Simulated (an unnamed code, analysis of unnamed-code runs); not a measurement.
# V_O (site 2) (0) in a 128-atom cell of TiAl2O5 (Cmcm)

How does the lattice of TiAl2O5 (Cmcm) respond to V_O (site 2) at charge 0, and which states lie at the filling edge? The model is a cell of 128 host atoms with 1 O taken out.

Method: plane-wave PAW DFT, PBEsol; relaxation and single points of a defect supercell, in the unnamed code.

### 1. The structure

The cell holds 127 atoms: 16 Ti, 32 Al and 79 O. Its edges and angles: a = 14.415 Å, b = 10.030 Å, c = 9.641 Å, α = 90.0°, β = 90.0°, γ = 111.1°. It derives from TiAl2O5 (space group Cmcm). Nearest the centre at fractional (0.547, 0.688, 0.433): Al54 at 1.86 Å, Al86 at 1.86 Å, Al85 at 2.00 Å, Ti81 at 2.13 Å, O57 at 2.50 Å, O89 at 2.50 Å, O94 at 2.55 Å, O61 at 2.56 Å.

Screening for the image-charge correction: ε∞ = (4.04, 4.01, 4.42), ε0 = (10.47, 9.50, 23.16), from a response run on this crystal (DFPT, PBEsol) at that run's own cell.

The cell's shortest repeat is 9.6 Å.

### 2. Relaxing the atoms, PBEsol

Each atom starts 0.03 Å or so off its site in a random direction. Forces are taken at the zone centre alone.

q0.relax_smeared/input.yaml reads:

```yaml
crystal:
  lattice:
    - [-3.60384442, 0.0, 0.0]
    - [1.80192221, -4.68023233, 0.0]
    - [0.0, 0.0, 9.64149422]
  atoms:
    - { symbol: Ti, position: [0.31511455, 0.6302291, 0.25] }
    - { symbol: Ti, position: [0.68488545, 0.3697709, 0.75] }
    - { symbol: Al, position: [0.3592375, 0.71847499, 0.94385021] }
    - { symbol: Al, position: [0.6407625, 0.28152501, 0.05614979] }
    - { symbol: Al, position: [0.3592375, 0.71847499, 0.55614979] }
    - { symbol: Al, position: [0.6407625, 0.28152501, 0.44385021] }
    - { symbol: O, position: [0.18764941, 0.37529883, 0.06674334] }
    - { symbol: O, position: [0.81235059, 0.62470117, 0.93325666] }
    - { symbol: O, position: [0.81235059, 0.62470117, 0.56674334] }
    - { symbol: O, position: [0.18764941, 0.37529883, 0.43325666] }
    - { symbol: O, position: [0.4553213, 0.91064261, 0.11760341] }
    - { symbol: O, position: [0.5446787, 0.08935739, 0.88239659] }
    - { symbol: O, position: [0.7357844, 0.47156881, 0.25] }
    - { symbol: O, position: [0.2642156, 0.52843119, 0.75] }
    - { symbol: O, position: [0.4553213, 0.91064261, 0.38239659] }
    - { symbol: O, position: [0.5446787, 0.08935739, 0.61760341] }
  supercell: [4, 2, 1]
  defects: [{ vacancy: 89 }]
basis:
  ecutwfc: 420
  xc_grid: 2
hamiltonian:
  xc: pbesol
kpoints:
  mp_grid: { grid: [1, 1, 1] }
scf:
  occupations: { method: fermi_dirac, width: 0.01 }
  max_iter: 100
output:
  forces: true
  charged_corrections: { epsilon: [4.04, 4.01, 4.42], static_epsilon: [10.47, 9.5, 23.16] }
relax:
  f_tol: 0.01
  max_steps: 80
  random_displacement: { amplitude: 0.03, seed: 8 }
checkpoint:
  write: "../q0.relax_smeared.run"
  compress: false
  write_wavefunctions: true
  write_every: 100000
```

Launch:

```
$ dft run input.yaml --threads 4 --pin off --max-ram 7536MiB --backend cpu --events-out ev --progress --plain --runs-dir out
```

Numbers of over 12 decimals in the logs are rounded to 6 here.

The program printed:

```text
[... repeated set-up lines and file paths are left out, and long positions are rounded to six places ...]
Engine: dft, x86_64-unknown-linux-gnu
Pseudopotentials: kind: paw
Pseudopotential: Ti, paw, valence charge 12, recommended cutoff 420 eV (normal), Ti.paw
Pseudopotential: Al, paw, valence charge 3, recommended cutoff 420 eV (normal), Al.paw
Pseudopotential: O, paw, valence charge 6, recommended cutoff 420 eV (normal), O.paw
Functional definition: PBEsol
  exchange = pbesol_x
  correlation = pbesol_c
Crystal: 127 atoms, lattice volume = 1300.971 Å³
Basis set: ecut = 420 eV, 25385 PW (Γ), exchange–correlation on 200×144×144 points (8 copies of the dense FFT grid, shifted against one another)
Bands: 508, of which v1, the nominal top of the filled ones, is band 381 counted from 1 (380 counted from 0)
Symmetry: 1 space group operations
k-points: 1
Non-local potential: Ti, projectors of the file, l = 0: 3, l = 1: 2, l = 2: 3, l = 3: 1
Non-local potential: Al, projectors of the file, l = 0: 2, l = 1: 2, l = 2: 1
Non-local potential: O, projectors of the file, l = 0: 2, l = 1: 2, l = 2: 1
PAW form: soft (Blöchl's): semilocal exchange-correlation on the pseudo side does not see the compensation charge
PAW frozen core: Ti, regenerated for the run's functional, and the local potential with it (the file was generated under x = pbe(κ = 0.804, μ = 0.219515), c = pbe(β = 0.066725))
PAW frozen core: Al, regenerated for the run's functional, and the local potential with it (the file was generated under x = pbe(κ = 0.804, μ = 0.219515), c = pbe(β = 0.066725))
PAW frozen core: O, regenerated for the run's functional, and the local potential with it (the file was generated under x = pbe(κ = 0.804, μ = 0.219515), c = pbe(β = 0.066725))
PAW one-centre angular grid: Ti, 590 points (default); XC on 64 Gauss nodes
PAW one-centre angular grid: Al, 110 points (default); XC on 64 Gauss nodes
PAW one-centre angular grid: O, 110 points (default); XC on 64 Gauss nodes
Initial density: superposition of atomic densities (neutral atoms: chi_scale 0, normalization atom), corrected by the library's trained network
Initial wavefunctions: pseudopotential atomic-orbital guess
Functional: x = pbesol(κ = 0.804, μ = 0.123457), c = pbesol(β = 0.046)
SCF iter   1: F=—  HF=-100860.699057 eV  |F-HF|=—  |Δ(HF+E_count)|=         —  Δρ=1.64e-2  dr2=3.24e0  ethr=1.77e-3  ⟨swp⟩=7.0  Hψ=2147  notcnv=0  defer=27
preconditioner: auto → Resta (q_TF=auto, 2.496 Å⁻¹)  ε∞=5.2  [insulator: Δε(μ)=1.383 eV  Ē_g=12.602 eV  σ=0.010 eV  W_gap=1.00  n_scr=328 (ndim 8)  ℏωp=25.9 eV  f_vac=0.053  D(μ)=0.00/eV (n_scr^D=0)  ε∞_Penn≈5.2]
SCF iter   2: F=—  HF=-100860.018416 eV  |F-HF|=—  |Δ(HF+E_count)|=   6.81e-1  Δρ=6.40e-3  dr2=6.76e-1  ethr=4.25e-4  ⟨swp⟩=2.0  Hψ=817  notcnv=0  defer=119
SCF iter   3: F=—  HF=-100859.909380 eV  |F-HF|=—  |Δ(HF+E_count)|=   1.09e-1  Δρ=2.42e-3  dr2=1.15e-1  ethr=8.88e-5  ⟨swp⟩=3.0  Hψ=878  notcnv=0  defer=119
SCF iter   4: F=—  HF=-100859.890184 eV  |F-HF|=—  |Δ(HF+E_count)|=   1.92e-2  Δρ=1.05e-3  dr2=2.43e-2  ethr=1.51e-5  ⟨swp⟩=5.0  Hψ=649  notcnv=0  defer=119
SCF iter   5: F=—  HF=-100859.885838 eV  |F-HF|=—  |Δ(HF+E_count)|=   4.35e-3  Δρ=5.31e-4  dr2=4.43e-3  ethr=3.19e-6  ⟨swp⟩=2.0  Hψ=943  notcnv=0  defer=119
SCF iter   6: F=—  HF=-100859.885169 eV  |F-HF|=—  |Δ(HF+E_count)|=   6.68e-4  Δρ=1.68e-4  dr2=4.78e-4  ethr=5.81e-7  ⟨swp⟩=3.0  Hψ=772  notcnv=0  defer=119
SCF iter   7: F=—  HF=-100859.886204 eV  |F-HF|=—  |Δ(HF+E_count)|=   1.04e-3  Δρ=1.01e-4  dr2=1.70e-4  ethr=6.28e-8  ⟨swp⟩=2.0  Hψ=886  notcnv=0  defer=119
SCF iter   8: F=—  HF=-100859.886207 eV  |F-HF|=—  |Δ(HF+E_count)|=   2.72e-6  Δρ=3.06e-5  dr2=1.63e-5  ethr=2.23e-8  ⟨swp⟩=2.0  Hψ=735  notcnv=0  defer=119
SCF iter   9: F=—  HF=-100859.886210 eV  |F-HF|=—  |Δ(HF+E_count)|=   2.80e-6  Δρ=2.07e-5  dr2=7.36e-6  ethr=2.14e-9  ⟨swp⟩=2.0  Hψ=747  notcnv=0  defer=119
SCF iter  10: F=-100859.886210 eV  HF=-100859.886210 eV  |F-HF|=5.80e-8  |Δ(HF+E_count)|=   5.53e-7  Δρ=7.56e-6  dr2=9.42e-7  ethr=3.28e-10  ⟨swp⟩=2.0  Hψ=1628  notcnv=0
SCF 1 converged in 10 iterations: F = -100859.886210 eV  dr2 = 9.42e-7
  greatest PAW one-centre occupation: 0.999 electrons in one spin orbital (limit 2), on the Ti atom at site 0 (counted from 0), in its partial waves of l = 0
relax step   1: F+E_penalty+E_count = -100859.88621030 eV  Δ(F+E_penalty+E_count) = +0.000e0 eV  max|allowed force component| = 1.354e0 eV/Å  Δτ_max = 0.0000 Å  (10 SCF iters, dr2 threshold 2.50e-6 eV, accepted)
[... the SCF cycles and remarks between the steps are left out from here to the last step ...]
relax step   2: F+E_penalty+E_count = -100860.68647552 eV  Δ(F+E_penalty+E_count) = -8.003e-1 eV  max|allowed force component| = 8.130e-1 eV/Å  Δτ_max = 0.0399 Å  (6 SCF iters, dr2 threshold 1.00e-4 eV, accepted)
relax step   3: F+E_penalty+E_count = -100861.04531038 eV  Δ(F+E_penalty+E_count) = -3.588e-1 eV  max|allowed force component| = 1.270e-1 eV/Å  Δτ_max = 0.0522 Å  (7 SCF iters, dr2 threshold 4.13e-5 eV, accepted)
relax step   4: F+E_penalty+E_count = -100861.06033988 eV  Δ(F+E_penalty+E_count) = -1.503e-2 eV  max|allowed force component| = 6.008e-2 eV/Å  Δτ_max = 0.0244 Å  (7 SCF iters, dr2 threshold 1.01e-6 eV, accepted)
relax step   5: F+E_penalty+E_count = -100861.06206225 eV  Δ(F+E_penalty+E_count) = -1.722e-3 eV  max|allowed force component| = 2.819e-2 eV/Å  Δτ_max = 0.0093 Å  (7 SCF iters, dr2 threshold 2.26e-7 eV, accepted)
relax step   6: F+E_penalty+E_count = -100861.06224860 eV  Δ(F+E_penalty+E_count) = -1.863e-4 eV  max|allowed force component| = 8.842e-3 eV/Å  Δτ_max = 0.0044 Å  (6 SCF iters, dr2 threshold 1.75e-7 eV, accepted)
iter 1 solved again at ethr=2.62e-11 eV; its pass at ethr=3.10e-3 eV (dr2=2.00e-7 eV) is discarded
SCF iter   1: F=—  HF=-100861.062396 eV  |F-HF|=—  |Δ(HF+E_count)|=         —  Δρ=5.25e-6  dr2=2.31e-7  ethr=2.62e-11  ⟨swp⟩=3.0  Hψ=1769  notcnv=0  defer=121
SCF iter   2: F=—  HF=-100861.062249 eV  |F-HF|=—  |Δ(HF+E_count)|=   1.48e-4  Δρ=3.14e-6  dr2=1.02e-7  ethr=2.62e-11  ⟨swp⟩=3.0  Hψ=945  notcnv=0  defer=121
SCF iter   3: F=-100861.062249 eV  HF=-100861.062249 eV  |F-HF|=5.89e-9  |Δ(HF+E_count)|=   5.20e-9  Δρ=1.75e-6  dr2=3.28e-8  ethr=1.31e-11  ⟨swp⟩=3.0  Hψ=1259  notcnv=0
SCF 7 converged in 3 iterations: F = -100861.062249 eV  dr2 = 3.28e-8
relax step   7: F+E_penalty+E_count = -100861.06224864 eV  Δ(F+E_penalty+E_count) = -4.331e-8 eV  max|allowed force component| = 8.832e-3 eV/Å  Δτ_max = 0.0000 Å  (3 SCF iters, accepted)
NSCF: frozen V_eff on 1 k-points
the band table was solved once a step of the walk had ended and its energy, with any forces and stress, was formed, with the checks that follow a solve (2116 applications of the Hamiltonian). They found nothing against the state; [...]
SCF converged after 3 iterations
Free energy (F): -100861.062249 eV
Harris-Foulkes:  -100861.062249 eV  (|F-HF|=5.89e-9)
Internal energy: -100861.062249 eV  (E = F + TS)
E sigma→0 (E₀):  -100861.062249 eV
Fermi energy:    9.495283 eV
--- Per-component energies (eV) ---
  E_band       = -3746.264956
  E_kinetic    = 19200.488708
  E_local      = -49255.766127  (includes V_loc(G=0)·N_el)
  E_nonlocal   = 4173.481689
  E_hartree    = 19082.172177
  E_xc         = -8657.491401
  E_vxc        = -10389.720610  (∫ρ·V_xc dr)
  E_paw        = -42938.773727  (= ΣΔE_a)
  E_vpaw       = -5639.281627  (= ΣTr[D̂ρ^β])
  E_aug_tail   = 0.197993  (compensation charges beyond the density's cutoff)
  E_ewald      = -42471.001903
  E_core_change = 5.630343  (= ΣΔE_core)
  E_smearing   = -0.000000  (= −TS)
  E_closure    = -0.000000  (closes the sum)
  Σ components = -100861.062249   (vs F -100861.062249, Δ=0.00e0)
--- Forces (eV/Å), atoms counted from 1 ---
  atom   1  Ti     0.00330207    -0.00091144    -0.00100646
  atom   2  Ti    -0.00274553    -0.00070740     0.00037629
  [... 51 atoms left out ...]
  atom  54  Al    -0.00286585    -0.00342752    -0.00582891
  [... 2 atoms left out ...]
  atom  57  O     -0.00082687     0.00163903     0.00202416
  [... 3 atoms left out ...]
  atom  61  O      0.00328808     0.00048610    -0.00464151
  [... 2 atoms left out ...]
  atom  64  O     -0.00133918    -0.00171757    -0.00094437
  [... 16 atoms left out ...]
  atom  81  Ti     0.00883197     0.00574338     0.00368729
  [... 3 atoms left out ...]
  atom  85  Al    -0.00211709    -0.00343583    -0.00045373
  atom  86  Al     0.00166709     0.00453018    -0.00056614
  [... 2 atoms left out ...]
  atom  89  O      0.00107368    -0.00191056     0.00017272
  [... 2 atoms left out ...]
  atom  92  O     -0.00008219    -0.00138159     0.00281167
  [... 1 atom left out ...]
  atom  94  O     -0.00720138    -0.00301068    -0.00187165
  [... 33 atoms left out ...]
  max |Σ_I F_I| component: 9.49e-5 eV/Å
--- Band table (eV) ---
  k-point 0: bands = ["-49.2106", "-49.2058", "-49.2026", "-49.2005", [... 500 left out ...] "17.3710", "17.3929", "17.5063", "17.5451"]
--- Relaxed structure (7 steps of the walk, 7 accepted, 0 SCFs on fresh bases) ---
  F+E_penalty+E_count = -100861.06224864 eV   max|allowed force component| = 8.832e-3 eV/Å
  atoms:
    - { symbol: Ti, position: [0.079161, 0.315070, 0.250277] }
    - { symbol: Ti, position: [0.171422, 0.184524, 0.749792] }
    [... 51 atoms left out ...]
    - { symbol: Al, position: [0.412528, 0.641078, 0.442229] }
    [... 2 atoms left out ...]
    - { symbol: O, position: [0.456057, 0.810221, 0.564331] }
    [... 3 atoms left out ...]
    - { symbol: O, position: [0.434616, 0.732255, 0.252918] }
    [... 2 atoms left out ...]
    - { symbol: O, position: [0.390663, 0.545053, 0.616229] }
    [... 16 atoms left out ...]
    - { symbol: Ti, position: [0.578492, 0.812582, 0.249497] }
    [... 3 atoms left out ...]
    - { symbol: Al, position: [0.591762, 0.866297, 0.560462] }
    - { symbol: Al, position: [0.658603, 0.642084, 0.442098] }
    [... 2 atoms left out ...]
    - { symbol: O, position: [0.699914, 0.811307, 0.564738] }
    [... 2 atoms left out ...]
    - { symbol: O, position: [0.682619, 0.733312, 0.252195] }
    [... 1 atom left out ...]
    - { symbol: O, position: [0.613093, 0.952478, 0.385034] }
    [... 33 atoms left out ...]
```

The job ended after 2.7 min (4 threads of Intel Xeon Platinum 8259CL at 2.50GHz (Skylake/Cascade Lake), shared host; peak memory 2.5 GiB; 9.5 min of CPU time).

The steps of the relaxation:

```
step  energy less that of the first step (eV)  largest force component (eV/Å)
   1                                   0.0000                          1.3544
   2                                  -0.8003                          0.8130
   3                                  -1.1591                          0.1270
   4                                  -1.1741                          0.0601
   5                                  -1.1759                          0.0282
   6                                  -1.1760                          0.0088
   7                                  -1.1760                          0.0088
```

The atoms that moved most (Å, from the sites as typed, ahead of the random displacement, the mean shift of all atoms taken out):

```
atom      dx      dy      dz  length
Al85   0.001  -0.066   0.040   0.077
 O95   0.062  -0.013  -0.015   0.065
 O64  -0.060  -0.003  -0.014   0.062
 O57  -0.047   0.020  -0.024   0.056
 O89   0.046   0.010  -0.020   0.051
 O61  -0.019   0.033   0.027   0.047
 O80   0.003  -0.042   0.004   0.042
Al86   0.031  -0.012  -0.018   0.038
```

The largest force component ends at 0.0088 eV/Å, within the tolerance of 0.01 eV/Å. The energy fell by 1.18 eV, counted from the randomly displaced start.

Neighbours of the ideal centre at the end:

```
atom  distance (Å)
Al54         1.824
Al86         1.827
Al85         2.074
Ti81         2.123
 O57         2.446
 O89         2.458
 O94         2.522
 O61         2.523
 O92         2.538
```

[end of part 1 of 2]

[Logs are printed without paths, hosts, clocks, repeated set-up lines and the standing remarks that a program may print on its own settings, such as how far it seeks lower states.]

[Hosts, paths, dates, database ids (printed as entryN), source tags and the programs' standing remarks are cut or masked in the printed files.]

[A defect's name tells the site on which it was built; relaxed atoms can leave that site.]

[For some hosts the program warned that the k-mesh of the response run may be too coarse for force constants and the static dielectric constant; such warnings are not shown here.]
